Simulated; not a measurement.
G0W0 rungs for Mg2Ge (Fm-3m).

The database entry behind the starting cell differs from later determinations by our own check (0.1 to 0.3 % short, probably kX units), so it need not match the best structure at ambient conditions.

```xyz
3
Lattice="0.0000 3.1890 3.1890 3.1890 0.0000 3.1890 3.1890 3.1890 0.0000" Properties=species:S:1:pos:R:3 pbc="T T T"
Mg    1.5945    1.5945    1.5945
Mg    4.7835    4.7835    4.7835
Ge    0.0000    0.0000    0.0000
```

The cell and positions come from the Crystallography Open Database and are kept as given unless a step says otherwise.

Runs so far (start PBE, PAW set soft_1 files, 4×4×4 mesh). Times are wall times on 1 × NVIDIA GB200 (shared by 2 runs) with 24 threads of Arm Neoverse V2, shared host, good to a factor of about two.

| bands summed | cutoff (eV) | gap on the mesh (eV) | time |
| --- | --- | --- | --- |
| 85 | 60 | 0.289 | 2.4 s |
| 210 | 120 | 0.456 | 2.6 s |

**Question.** What should the next rung give, with 433 bands and screening to 200 eV, and where is the limit?

The error falls about as one over the bands when the cutoff rises with them. A line through the two highest rungs given predicts 0.515 eV; the run gave 0.519 eV, close to it. The two highest rungs put the limit near 0.577 eV, the pair below near 0.570 eV; their difference is a rough measure of what is unsettled in bands and cutoff; the mesh is a separate error.

Gaps are over the mesh's points; an edge off the mesh would be missed. Limits: not at the basis limit; mesh may overstate the screening; no spin-orbit coupling; coarse k mesh.

[Paths, hosts, dates, memory and timing lines, banners, echoed tables and standing remarks are left out of the program output.]

[Logs are printed without paths, hosts, clocks, repeated set-up lines and the standing remarks that a program may print on its own settings, such as how far it seeks lower states.]

[Runs of the session that timed out or met a known fault of the program may be left out.]

[Cells called generated may have been cut or substituted from an entry of the Crystallography Open Database or the Materials Project.]

[Hosts, paths, dates, database ids (printed as entryN), source tags and the programs' standing remarks are cut or masked in the printed files.]
